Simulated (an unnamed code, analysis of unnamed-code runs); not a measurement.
# Migration in K2TiF6 (P-3m1): V_F hop (2.7 Å), charge +1, part 3 of 4

How high is the barrier when F changes place in K2TiF6 (P-3m1)? The case: V_F hop (2.7 Å), charge +1, in a cell of 54 host atoms with 1 F taken out.

unnamed code; plane-wave PAW DFT, PBEsol; nudged elastic band between two relaxed defect structures at fixed charge in a uniform background.

So far: Starting point; Relaxation of the start point, charge +1; Relaxation of the end point, charge +1.

## Step 4: Nudged elastic band, charge +1

5 movable images are laid between the ends on a pair-potential path, which keeps atoms from colliding in the first guess. Each image feels the true force across the path and a spring force along it. The highest image is set to climb to the top of the path.

This step: plane-wave PAW DFT, PBEsol; nudged elastic band between two relaxed defect structures at fixed charge in a uniform background.

File qp1.neb/input.yaml:

```yaml
crystal:
  lattice:
    - [8.56710139, 4.94621829, 0.0]
    - [-8.56710139, 4.94621829, 0.0]
    - [0.0, 0.0, 9.27079575]
  atoms:
    - { symbol: K, position: [0.01805833, 0.67967758, 0.34821973] }
    - { symbol: K, position: [0.3145001, 0.32858624, 0.3439138] }
    - { symbol: K, position: [0.66268776, -0.0207333, 0.34266479] }
    - { symbol: K, position: [-0.00102953, 0.33171274, 0.14181935] }
    - { symbol: K, position: [0.33202159, -0.00060373, 0.15140488] }
    - { symbol: K, position: [0.66384411, 0.67109978, 0.13769897] }
    - { symbol: Ti, position: [-0.00085738, -0.0015617, 0.00259312] }
    - { symbol: Ti, position: [0.33029391, 0.66705607, 0.00257478] }
    - { symbol: Ti, position: [0.66201244, 0.33542673, 0.00198289] }
    - { symbol: F, position: [0.15516951, -0.00230682, 0.38775127] }
    - { symbol: F, position: [0.48885182, 0.6596052, 0.38744656] }
    - { symbol: F, position: [0.81456071, 0.33330885, 0.3670545] }
    - { symbol: F, position: [-0.00646661, 0.15136291, 0.38876467] }
    - { symbol: F, position: [0.33192387, 0.81698459, 0.38759725] }
    - { symbol: F, position: [0.17288889, 0.50387751, 0.39412947] }
    - { symbol: F, position: [0.51137404, 0.15833807, 0.40851798] }
    - { symbol: F, position: [0.84101214, 0.8349018, 0.39398832] }
    - { symbol: F, position: [0.15620284, 0.15726399, 0.11385362] }
    - { symbol: F, position: [0.48787162, 0.82337294, 0.11548517] }
    - { symbol: F, position: [0.81251231, 0.4945815, 0.11829815] }
    - { symbol: F, position: [0.1721967, 0.66531984, 0.11433385] }
    - { symbol: F, position: [0.50846118, 0.33645731, 0.12084711] }
    - { symbol: F, position: [0.84065967, -0.00139093, 0.11429061] }
    - { symbol: F, position: [-0.0004325, 0.84310438, 0.11600437] }
    - { symbol: F, position: [0.32991712, 0.5088831, 0.11397023] }
    - { symbol: F, position: [0.65776545, 0.17391871, 0.11001456] }
    - { symbol: K, position: [-0.00189464, 0.66562412, 0.85363629] }
    - { symbol: K, position: [0.32651916, 0.33354194, 0.86671263] }
    - { symbol: K, position: [0.6656442, -0.00175657, 0.86320166] }
    - { symbol: K, position: [0.01797645, 0.33454544, 0.6628024] }
    - { symbol: K, position: [0.31780807, -0.02061073, 0.6567124] }
    - { symbol: K, position: [0.66864484, 0.68259023, 0.66126208] }
    - { symbol: Ti, position: [-0.0006737, -0.00202608, 0.50257112] }
    - { symbol: Ti, position: [0.33462724, 0.66259667, 0.50257689] }
    - { symbol: Ti, position: [0.67938704, 0.31839444, 0.50282534] }
    - { symbol: F, position: [0.15486998, -0.00132273, 0.8892202] }
    - { symbol: F, position: [0.48878744, 0.66796845, 0.89119529] }
    - { symbol: F, position: [0.82408587, 0.34020001, 0.89452477] }
    - { symbol: F, position: [-0.00163426, 0.15651571, 0.89075197] }
    - { symbol: F, position: [0.33164507, 0.82497585, 0.89079576] }
    - { symbol: F, position: [0.6597975, 0.48823513, 0.88293997] }
    - { symbol: F, position: [0.17422606, 0.50931686, 0.88970491] }
    - { symbol: F, position: [0.50398702, 0.1844889, 0.88485895] }
    - { symbol: F, position: [0.84062398, 0.8408855, 0.89138443] }
    - { symbol: F, position: [0.16213946, 0.15661068, 0.61106199] }
    - { symbol: F, position: [0.49330023, 0.82456386, 0.61087147] }
    - { symbol: F, position: [0.83847219, 0.48719496, 0.5969827] }
    - { symbol: F, position: [0.18015745, 0.66530251, 0.61739884] }
    - { symbol: F, position: [0.57177955, 0.4223029, 0.5045357] }
    - { symbol: F, position: [0.84575321, 0.00269424, 0.61675344] }
    - { symbol: F, position: [0.00047061, 0.84250745, 0.61721335] }
    - { symbol: F, position: [0.33745149, 0.50856848, 0.61798603] }
    - { symbol: F, position: [0.66862527, 0.18303542, 0.63650699] }
total_charge: 1
basis:
  ecutwfc: 420
  xc_grid: 2
hamiltonian:
  xc: pbesol
kpoints:
  mp_grid: { grid: [1, 1, 1], shift: [0.25, 0.25, 0.25] }
scf:
  occupations: { method: fixed }
  max_iter: 150
output:
  forces: true
neb:
  images: 5
  f_tol: 0.04
  climbing: true
  initial_path: idpp
  max_iterations: 45
  order_check: false
  final_atoms:
    - { symbol: K, position: [0.01631696, 0.68661053, 0.34263438] }
    - { symbol: K, position: [0.31856463, 0.33705686, 0.34391962] }
[... 2 atom lines left out ...]
    - { symbol: K, position: [0.32545999, -0.00538983, 0.13781299] }
[... 3 atom lines left out ...]
    - { symbol: Ti, position: [0.65935625, 0.3302868, 0.00194293] }
[... 2 atom lines left out ...]
    - { symbol: F, position: [0.81371615, 0.33209147, 0.36704387] }
[... 3 atom lines left out ...]
    - { symbol: F, position: [0.68542461, 0.50704524, 0.40866252] }
[... 3 atom lines left out ...]
    - { symbol: F, position: [0.81654026, 0.49161651, 0.11016358] }
[... 1 atom line left out ...]
    - { symbol: F, position: [0.50472145, 0.32917591, 0.12075615] }
[... 3 atom lines left out ...]
    - { symbol: F, position: [0.65069802, 0.17107137, 0.11818659] }
[... 8 atom lines left out ...]
    - { symbol: Ti, position: [0.69352601, 0.34704117, 0.50282346] }
[... 11 atom lines left out ...]
    - { symbol: F, position: [0.81816224, 0.48251711, 0.63639453] }
[... 1 atom line left out ...]
    - { symbol: F, position: [0.48200895, 0.24285026, 0.50423927] }
[... 3 atom lines left out ...]
    - { symbol: F, position: [0.68401275, 0.17847865, 0.59723341] }
```

The run is started by

```bash
$ dft run input.yaml --threads 4 --pin off --max-ram 14131MiB --backend cpu --events-out ev --progress --plain --runs-dir out
```

Numbers of over 12 decimals in the logs are rounded to 6 here.

What it wrote:

```text
[...]
Warning: neb: disabling space-group detection — the band's intermediate images generally break the endpoint symmetry, so the full k-mesh is solved, and no spatial operation symmetrises the density, except that a semilocal band can use its path's symmetry [...]
[...]
parallel-image band execution: 4 concurrent image workers
NEB image 0
Crystal: 53 atoms, lattice volume = 785.695 Å³
Basis set: ecut = 420 eV, 15427 PW (Γ), exchange–correlation on 144×144×128 points (8 copies of the dense FFT grid, shifted against one another)
Bands: 265, of which v1, the nominal top of the filled ones, is band 212 counted from 1 (211 counted from 0)
Symmetry: 1 space group operations
k-points: 1
[...]
SCF iter   1: F=—  HF=-61131.680636 eV  |F-HF|=—  |Δ(HF+E_count)|=         —  Δρ=8.50e-3  dr2=4.73e-1  ethr=1.77e-3  ⟨swp⟩=4.0  Hψ=855  notcnv=0  defer=48
[...]
SCF iter  11: F=-61131.578572 eV  HF=-61131.578572 eV  |F-HF|=2.89e-8  |Δ(HF+E_count)|=   6.05e-9  Δρ=2.67e-6  dr2=5.46e-8  ethr=2.36e-11  ⟨swp⟩=4.0  Hψ=705  notcnv=0
SCF 1 converged in 11 iterations: F = -61131.578572 eV  dr2 = 5.46e-8
[...]
NSCF: frozen V_eff on 1 k-points
NEB image 6
SCF iter   1: F=—  HF=-61131.679675 eV  |F-HF|=—  |Δ(HF+E_count)|=         —  Δρ=8.50e-3  dr2=4.73e-1  ethr=1.77e-3  ⟨swp⟩=4.0  Hψ=855  notcnv=0  defer=48
[...]
SCF iter  11: F=-61131.577702 eV  HF=-61131.577702 eV  |F-HF|=3.07e-8  |Δ(HF+E_count)|=   6.94e-9  Δρ=2.70e-6  dr2=5.59e-8  ethr=2.36e-11  ⟨swp⟩=4.0  Hψ=694  notcnv=0
SCF 2 converged in 11 iterations: F = -61131.577702 eV  dr2 = 5.59e-8
[...]
NEB end point (image 0): max|allowed force component| = 1.109e-2 eV/Å (the criterion of neb.relax_end_points is 1.000e-2)
NEB end point (image 6): max|allowed force component| = 7.515e-3 eV/Å (the criterion of neb.relax_end_points is 1.000e-2)
NEB image 1
SCF iter   1: F=—  HF=-61131.242257 eV  |F-HF|=—  |Δ(HF+E_count)|=         —  Δρ=8.55e-3  dr2=4.81e-1  ethr=1.77e-3  ⟨swp⟩=4.0  Hψ=861  notcnv=0  defer=42
[...]
SCF iter  11: F=-61131.139928 eV  HF=-61131.139928 eV  |F-HF|=4.31e-8  |Δ(HF+E_count)|=   6.00e-9  Δρ=2.99e-6  dr2=6.78e-8  ethr=2.36e-11  ⟨swp⟩=4.0  Hψ=719  notcnv=0
SCF 3 converged in 11 iterations: F = -61131.139928 eV  dr2 = 6.78e-8
NEB image 2
SCF iter   1: F=—  HF=-61130.353944 eV  |F-HF|=—  |Δ(HF+E_count)|=         —  Δρ=8.60e-3  dr2=4.79e-1  ethr=1.77e-3  ⟨swp⟩=4.0  Hψ=855  notcnv=0  defer=48
[...]
SCF iter  11: F=-61130.253484 eV  HF=-61130.253484 eV  |F-HF|=1.06e-8  |Δ(HF+E_count)|=  3.49e-10  Δρ=1.88e-6  dr2=2.90e-8  ethr=2.36e-11  ⟨swp⟩=4.0  Hψ=717  notcnv=0
SCF 4 converged in 11 iterations: F = -61130.253484 eV  dr2 = 2.90e-8
NEB image 3
SCF iter   1: F=—  HF=-61129.841348 eV  |F-HF|=—  |Δ(HF+E_count)|=         —  Δρ=8.59e-3  dr2=4.71e-1  ethr=1.77e-3  ⟨swp⟩=4.0  Hψ=858  notcnv=0  defer=45
[...]
SCF iter  11: F=-61129.742012 eV  HF=-61129.742012 eV  |F-HF|=5.64e-9  |Δ(HF+E_count)|=   7.33e-9  Δρ=1.66e-6  dr2=2.31e-8  ethr=2.36e-11  ⟨swp⟩=2.0  Hψ=900  notcnv=0
SCF 5 converged in 11 iterations: F = -61129.742012 eV  dr2 = 2.31e-8
NEB image 4
SCF iter   1: F=—  HF=-61130.352861 eV  |F-HF|=—  |Δ(HF+E_count)|=         —  Δρ=8.59e-3  dr2=4.79e-1  ethr=1.77e-3  ⟨swp⟩=4.0  Hψ=855  notcnv=0  defer=48
[...]
SCF iter  11: F=-61130.252486 eV  HF=-61130.252486 eV  |F-HF|=1.03e-8  |Δ(HF+E_count)|=  5.46e-10  Δρ=1.88e-6  dr2=2.88e-8  ethr=2.36e-11  ⟨swp⟩=4.0  Hψ=700  notcnv=0
SCF 6 converged in 11 iterations: F = -61130.252486 eV  dr2 = 2.88e-8
NEB image 5
SCF iter   1: F=—  HF=-61131.241046 eV  |F-HF|=—  |Δ(HF+E_count)|=         —  Δρ=8.55e-3  dr2=4.81e-1  ethr=1.77e-3  ⟨swp⟩=4.0  Hψ=859  notcnv=0  defer=44
[...]
SCF iter  11: F=-61131.138818 eV  HF=-61131.138818 eV  |F-HF|=4.29e-8  |Δ(HF+E_count)|=   6.64e-9  Δρ=2.96e-6  dr2=6.66e-8  ethr=2.36e-11  ⟨swp⟩=4.0  Hψ=721  notcnv=0
SCF 7 converged in 11 iterations: F = -61131.138818 eV  dr2 = 6.66e-8
NEB iter   1: max|band force component| = 5.566e0 eV/Å  barrier→ = 1.8366 eV  barrier← = 1.8357 eV  Δτ_max = 0.2000 Å  (77 SCF iters)
NEB image 1
[...]
iter 1 solved again at ethr=2.85e-4 eV; its pass at ethr=3.10e-3 eV (dr2=1.21e0 eV) is discarded
[...]
SCF iter  11: F=-61131.469602 eV  HF=-61131.469602 eV  |F-HF|=3.44e-8  |Δ(HF+E_count)|=   1.68e-7  Δρ=2.02e-6  dr2=3.68e-8  ethr=2.36e-11  ⟨swp⟩=2.0  Hψ=850  notcnv=0
SCF 8 converged in 11 iterations: F = -61131.469602 eV  dr2 = 3.68e-8
NEB image 2
[...]
SCF iter  11: F=-61131.224712 eV  HF=-61131.224712 eV  |F-HF|=3.76e-8  |Δ(HF+E_count)|=   2.02e-7  Δρ=2.68e-6  dr2=5.98e-8  ethr=2.36e-11  ⟨swp⟩=2.0  Hψ=868  notcnv=0
SCF 9 converged in 11 iterations: F = -61131.224712 eV  dr2 = 5.98e-8
NEB image 3
[...]
SCF iter  11: F=-61131.063228 eV  HF=-61131.063228 eV  |F-HF|=2.46e-8  |Δ(HF+E_count)|=   1.82e-7  Δρ=2.91e-6  dr2=6.62e-8  ethr=2.36e-11  ⟨swp⟩=2.0  Hψ=869  notcnv=0
SCF 10 converged in 11 iterations: F = -61131.063228 eV  dr2 = 6.62e-8
NEB image 4
[...]
SCF iter  11: F=-61131.224169 eV  HF=-61131.224169 eV  |F-HF|=3.88e-8  |Δ(HF+E_count)|=   1.96e-7  Δρ=2.63e-6  dr2=5.83e-8  ethr=2.36e-11  ⟨swp⟩=2.0  Hψ=868  notcnv=0
SCF 11 converged in 11 iterations: F = -61131.224169 eV  dr2 = 5.83e-8
NEB image 5
[...]
SCF iter  11: F=-61131.468292 eV  HF=-61131.468292 eV  |F-HF|=3.38e-8  |Δ(HF+E_count)|=   1.69e-7  Δρ=2.05e-6  dr2=3.77e-8  ethr=2.36e-11  ⟨swp⟩=2.0  Hψ=850  notcnv=0
SCF 12 converged in 11 iterations: F = -61131.468292 eV  dr2 = 3.77e-8
NEB iter   2: max|band force component| = 1.230e0 eV/Å  barrier→ = 0.5153 eV  barrier← = 0.5145 eV  Δτ_max = 0.1080 Å  (55 SCF iters)
NEB image 1
[...]
SCF iter  11: F=-61131.515918 eV  HF=-61131.515918 eV  |F-HF|=3.82e-9  |Δ(HF+E_count)|=  4.44e-10  Δρ=7.66e-7  dr2=5.20e-9  ethr=2.36e-11  ⟨swp⟩=3.0  Hψ=693  notcnv=0
SCF 13 converged in 11 iterations: F = -61131.515918 eV  dr2 = 5.20e-9
NEB image 2
[...]
SCF iter  11: F=-61131.387082 eV  HF=-61131.387082 eV  |F-HF|=3.27e-9  |Δ(HF+E_count)|=   2.36e-8  Δρ=1.17e-6  dr2=1.06e-8  ethr=2.36e-11  ⟨swp⟩=3.0  Hψ=693  notcnv=0
SCF 14 converged in 11 iterations: F = -61131.387082 eV  dr2 = 1.06e-8
NEB image 3
[...]
NEB iter   6: max|band force component| = 1.590e-1 eV/Å  barrier→ = 0.0854 eV  barrier← = 0.0845 eV  CI = image 3  Δτ_max = 0.1646 Å  (47 SCF iters)
[...]
NEB iter   7: max|band force component| = 1.489e-1 eV/Å  barrier→ = 0.0834 eV  barrier← = 0.0826 eV  CI = image 3  Δτ_max = 0.1025 Å  (44 SCF iters)
[...]
NEB iter   8: max|band force component| = 6.571e-2 eV/Å  barrier→ = 0.0827 eV  barrier← = 0.0818 eV  CI = image 3  Δτ_max = 0.0790 Å  (43 SCF iters)
NEB image 1
[...]
SCF iter   9: F=-61131.545608 eV  HF=-61131.545608 eV  |F-HF|=1.60e-8  |Δ(HF+E_count)|=   8.29e-8  Δρ=2.18e-6  dr2=3.66e-8  ethr=2.36e-11  ⟨swp⟩=2.0  Hψ=899  notcnv=0
SCF 43 converged in 9 iterations: F = -61131.545608 eV  dr2 = 3.66e-8
NEB image 2
[...]
SCF iter   9: F=-61131.553108 eV  HF=-61131.553108 eV  |F-HF|=9.02e-10  |Δ(HF+E_count)|=   9.53e-9  Δρ=1.19e-6  dr2=9.90e-9  ethr=2.36e-11  ⟨swp⟩=3.0  Hψ=693  notcnv=0
SCF 44 converged in 9 iterations: F = -61131.553108 eV  dr2 = 9.90e-9
NEB image 3
[...]
SCF iter   7: F=-61131.496108 eV  HF=-61131.496108 eV  |F-HF|=5.97e-9  |Δ(HF+E_count)|=   3.00e-8  Δρ=2.40e-6  dr2=4.96e-8  ethr=2.36e-11  ⟨swp⟩=2.0  Hψ=857  notcnv=0
SCF 45 converged in 7 iterations: F = -61131.496108 eV  dr2 = 4.96e-8
NEB image 4
[...]
SCF iter   9: F=-61131.553479 eV  HF=-61131.553479 eV  |F-HF|=2.40e-9  |Δ(HF+E_count)|=   2.40e-8  Δρ=1.22e-6  dr2=1.37e-8  ethr=2.36e-11  ⟨swp⟩=4.0  Hψ=715  notcnv=0
SCF 46 converged in 9 iterations: F = -61131.553479 eV  dr2 = 1.37e-8
NEB image 5
[...]
SCF iter   9: F=-61131.544696 eV  HF=-61131.544696 eV  |F-HF|=1.68e-8  |Δ(HF+E_count)|=   8.68e-8  Δρ=2.22e-6  dr2=3.78e-8  ethr=2.36e-11  ⟨swp⟩=2.0  Hψ=899  notcnv=0
SCF 47 converged in 9 iterations: F = -61131.544696 eV  dr2 = 3.78e-8
NEB image 1
[...]
NEB image 2
[...]
NEB image 4
[...]
NEB image 5
[...]
NEB image 3
[...]
the band table was solved once a step of the walk had ended and its energy, with any forces and stress, was formed, with the checks that follow a solve (1136 applications of the Hamiltonian). They found nothing against the state; [...]
NEB iter   9: max|band force component| = 3.299e-2 eV/Å  barrier→ = 0.0825 eV  barrier← = 0.0816 eV  CI = image 3  Δτ_max = 0.0000 Å  (43 SCF iters)
SCF converged after 7 iterations
Free energy (F): -61131.496108 eV
[...]
Internal energy: -61131.496108 eV  (E = F + TS)
E sigma→0 (E₀):  -61131.496108 eV
Fermi energy:    1.590523 eV
[...]
--- Forces (eV/Å), atoms counted from 1 ---
  atom   1  K     -0.00205097    -0.00172704     0.00120464
  atom   2  K      0.00303084     0.00184001    -0.00067673
  [... 9 atoms left out ...]
  atom  12  F      0.00654498     0.00348669    -0.00406139
  [... 3 atoms left out ...]
  atom  16  F     -0.00102848     0.00028443     0.00009554
  [... 3 atoms left out ...]
  atom  20  F     -0.00085909    -0.00184499    -0.00639863
  [... 1 atom left out ...]
  atom  22  F      0.00048111    -0.00036454    -0.00334040
  [... 3 atoms left out ...]
  atom  26  F     -0.00223442    -0.00017828    -0.00594978
  [... 8 atoms left out ...]
  atom  35  Ti    -0.00982909    -0.00528606     0.01150423
  [... 11 atoms left out ...]
  atom  47  F     -0.00037243    -0.00013060     0.00063264
  [... 1 atom left out ...]
  atom  49  F      0.00547432     0.00262396    -0.00349835
  [... 3 atoms left out ...]
  atom  53  F     -0.00003811    -0.00028864     0.00113134
  max |Σ_I F_I| component: 5.82e-5 eV/Å
--- Band table (eV) ---
[...]
this run last wrote the band of iteration 9 to <dir>
--- NEB band (7 images, 9 band iterations, 457 SCF iterations) ---
  forward barrier  = 0.082464 eV
  backward barrier = 0.081595 eV
  climbing image's point = of an order that was not read
  energies are F+E_penalty+E_count in eV, relative to image 0
  image     s (Å)  Δ vs image 0  max|band force component| (eV/Å)
      0    0.0000      0.000000                                 —
      1    1.0600      0.032964                          2.967e-2
      2    2.1200      0.025464                          3.157e-2
  *   3    3.1799      0.082464                          1.774e-2
      4    4.2448      0.025093                          3.299e-2
      5    5.3099      0.033876                          3.204e-2
      6    6.3750      0.000870                                 —
  climbing-image geometry (image 3):
  cell:  # Å, volume = 785.6954 Å³
    - [8.56710139, 4.94621829, 0.0]
    - [-8.56710139, 4.94621829, 0.0]
    - [0.0, 0.0, 9.27079575]
  atoms:
    - { symbol: K, position: [0.021490, 0.680629, 0.347741] }
    - { symbol: K, position: [0.312617, 0.332833, 0.347801] }
    - { symbol: K, position: [0.673677, -0.015071, 0.347806] }
    - { symbol: K, position: [-0.003574, 0.332786, 0.150899] }
    - { symbol: K, position: [0.331022, -0.001319, 0.135014] }
    - { symbol: K, position: [0.665127, 0.666901, 0.134993] }
    - { symbol: Ti, position: [-0.000808, 0.000902, 0.004212] }
    - { symbol: Ti, position: [0.331077, 0.664690, 0.004208] }
    - { symbol: Ti, position: [0.665420, 0.332767, -0.008231] }
    - { symbol: F, position: [0.165144, 0.001765, 0.393208] }
    - { symbol: F, position: [0.496205, 0.663888, 0.393223] }
    - { symbol: F, position: [0.836024, 0.333009, 0.419749] }
    - { symbol: F, position: [-0.001089, 0.149855, 0.385817] }
    - { symbol: F, position: [0.348177, 0.832817, 0.392245] }
    - { symbol: F, position: [0.181906, 0.515762, 0.385826] }
    - { symbol: F, position: [0.582108, 0.333160, 0.352094] }
    - { symbol: F, position: [0.848209, 0.832771, 0.392268] }
    - { symbol: F, position: [0.154215, 0.157299, 0.117416] }
    - { symbol: F, position: [0.489317, 0.822837, 0.115331] }
    - { symbol: F, position: [0.818643, 0.485961, 0.111108] }
    - { symbol: F, position: [0.174425, 0.667166, 0.115679] }
    - { symbol: F, position: [0.500847, 0.332720, 0.089373] }
    - { symbol: F, position: [0.840043, -0.001600, 0.115668] }
    - { symbol: F, position: [-0.000652, 0.842784, 0.115350] }
    - { symbol: F, position: [0.329774, 0.508319, 0.117417] }
    - { symbol: F, position: [0.665490, 0.179638, 0.111186] }
    - { symbol: K, position: [0.001429, 0.668890, 0.858133] }
    - { symbol: K, position: [0.331322, 0.332804, 0.853254] }
    - { symbol: K, position: [0.665369, -0.003308, 0.858175] }
    - { symbol: K, position: [0.019977, 0.332808, 0.656505] }
    - { symbol: K, position: [0.317396, -0.015298, 0.665733] }
    - { symbol: K, position: [0.665467, 0.680941, 0.665697] }
    - { symbol: Ti, position: [0.002375, -0.003059, 0.502553] }
    - { symbol: Ti, position: [0.338231, 0.668696, 0.502555] }
    - { symbol: Ti, position: [0.672360, 0.332892, 0.517502] }
    - { symbol: F, position: [0.158015, 0.001905, 0.893086] }
    - { symbol: F, position: [0.488897, 0.663718, 0.893061] }
    - { symbol: F, position: [0.819574, 0.332760, 0.872229] }
    - { symbol: F, position: [-0.001609, 0.156928, 0.890910] }
    - { symbol: F, position: [0.331489, 0.822260, 0.891312] }
    - { symbol: F, position: [0.674186, 0.493543, 0.878187] }
    - { symbol: F, position: [0.174250, 0.508636, 0.890938] }
    - { symbol: F, position: [0.513495, 0.171961, 0.878153] }
    - { symbol: F, position: [0.842060, 0.843300, 0.891329] }
    - { symbol: F, position: [0.157575, 0.157619, 0.614198] }
    - { symbol: F, position: [0.491642, 0.819623, 0.621109] }
    - { symbol: F, position: [0.811599, 0.520879, 0.590255] }
    - { symbol: F, position: [0.176697, 0.665971, 0.610941] }
    - { symbol: F, position: [0.510189, 0.332774, 0.614441] }
    - { symbol: F, position: [0.843562, -0.000341, 0.610960] }
    - { symbol: F, position: [0.004877, 0.846052, 0.621125] }
    - { symbol: F, position: [0.332764, 0.508042, 0.614249] }
    - { symbol: F, position: [0.623517, 0.144712, 0.589843] }
```

Elapsed: 15 min, on 4 threads of Arm Neoverse V1, shared host; peak memory 4.5 GiB; 39 min of CPU time.

The column dr2 measures how far the density is from self-consistency, as an energy; F and HF (Harris–Foulkes) agree once it is small.

Images along the path:

```csv
image,path (Å),energy (eV),"F16: x, y, z (Å)"
0,0.000,0.0000,"3.024, 3.313, 3.787"
1,1.060,0.0330,"2.960, 3.420, 3.571"
2,2.120,0.0255,"2.538, 3.830, 3.312"
3,3.180,0.0825,"2.133, 4.527, 3.264"
4,4.245,0.0251,"1.731, 5.224, 3.311"
5,5.310,0.0339,"1.591, 5.792, 3.570"
6,6.375,0.0009,"1.528, 5.898, 3.789"
```

This step gave:

- free energy: -61131.4961 eV
- barrier forward: 0.08246 eV
- barrier backward: 0.08159 eV
- end less start: 8.70e-4 eV
- hop length: 2.987 Å

Track of the atom that was set to move:

```csv
image,x (Å),y (Å),z (Å),nearest neighbour,distance (Å)
0,3.024,3.313,3.787,Ti,1.845
1,2.96,3.42,3.571,Ti,1.823
2,2.538,3.83,3.312,Ti,1.783
3,2.133,4.527,3.264,Ti,1.775
4,1.731,5.224,3.311,Ti,1.783
5,1.591,5.792,3.57,Ti,1.823
6,1.528,5.898,3.789,Ti,1.844
```

The band met its tolerance of 0.04 eV/Å after 9 iterations, with image 3 on top (the start counts as 0). F16, which moves farthest between the ends, has 1 Ti at 1.84 Å nearest at the start and 1 Ti at 1.78 Å at the top. The path has 3 maxima, and only the highest was climbed; it lies 0.06 eV above the dip at image 2.

[end of part 3 of 4]

[Logs are printed without paths, hosts, clocks, repeated set-up lines and the standing remarks that a program may print on its own settings, such as how far it seeks lower states.]

[Hosts, paths, dates, database ids (printed as entryN), source tags and the programs' standing remarks are cut or masked in the printed files.]
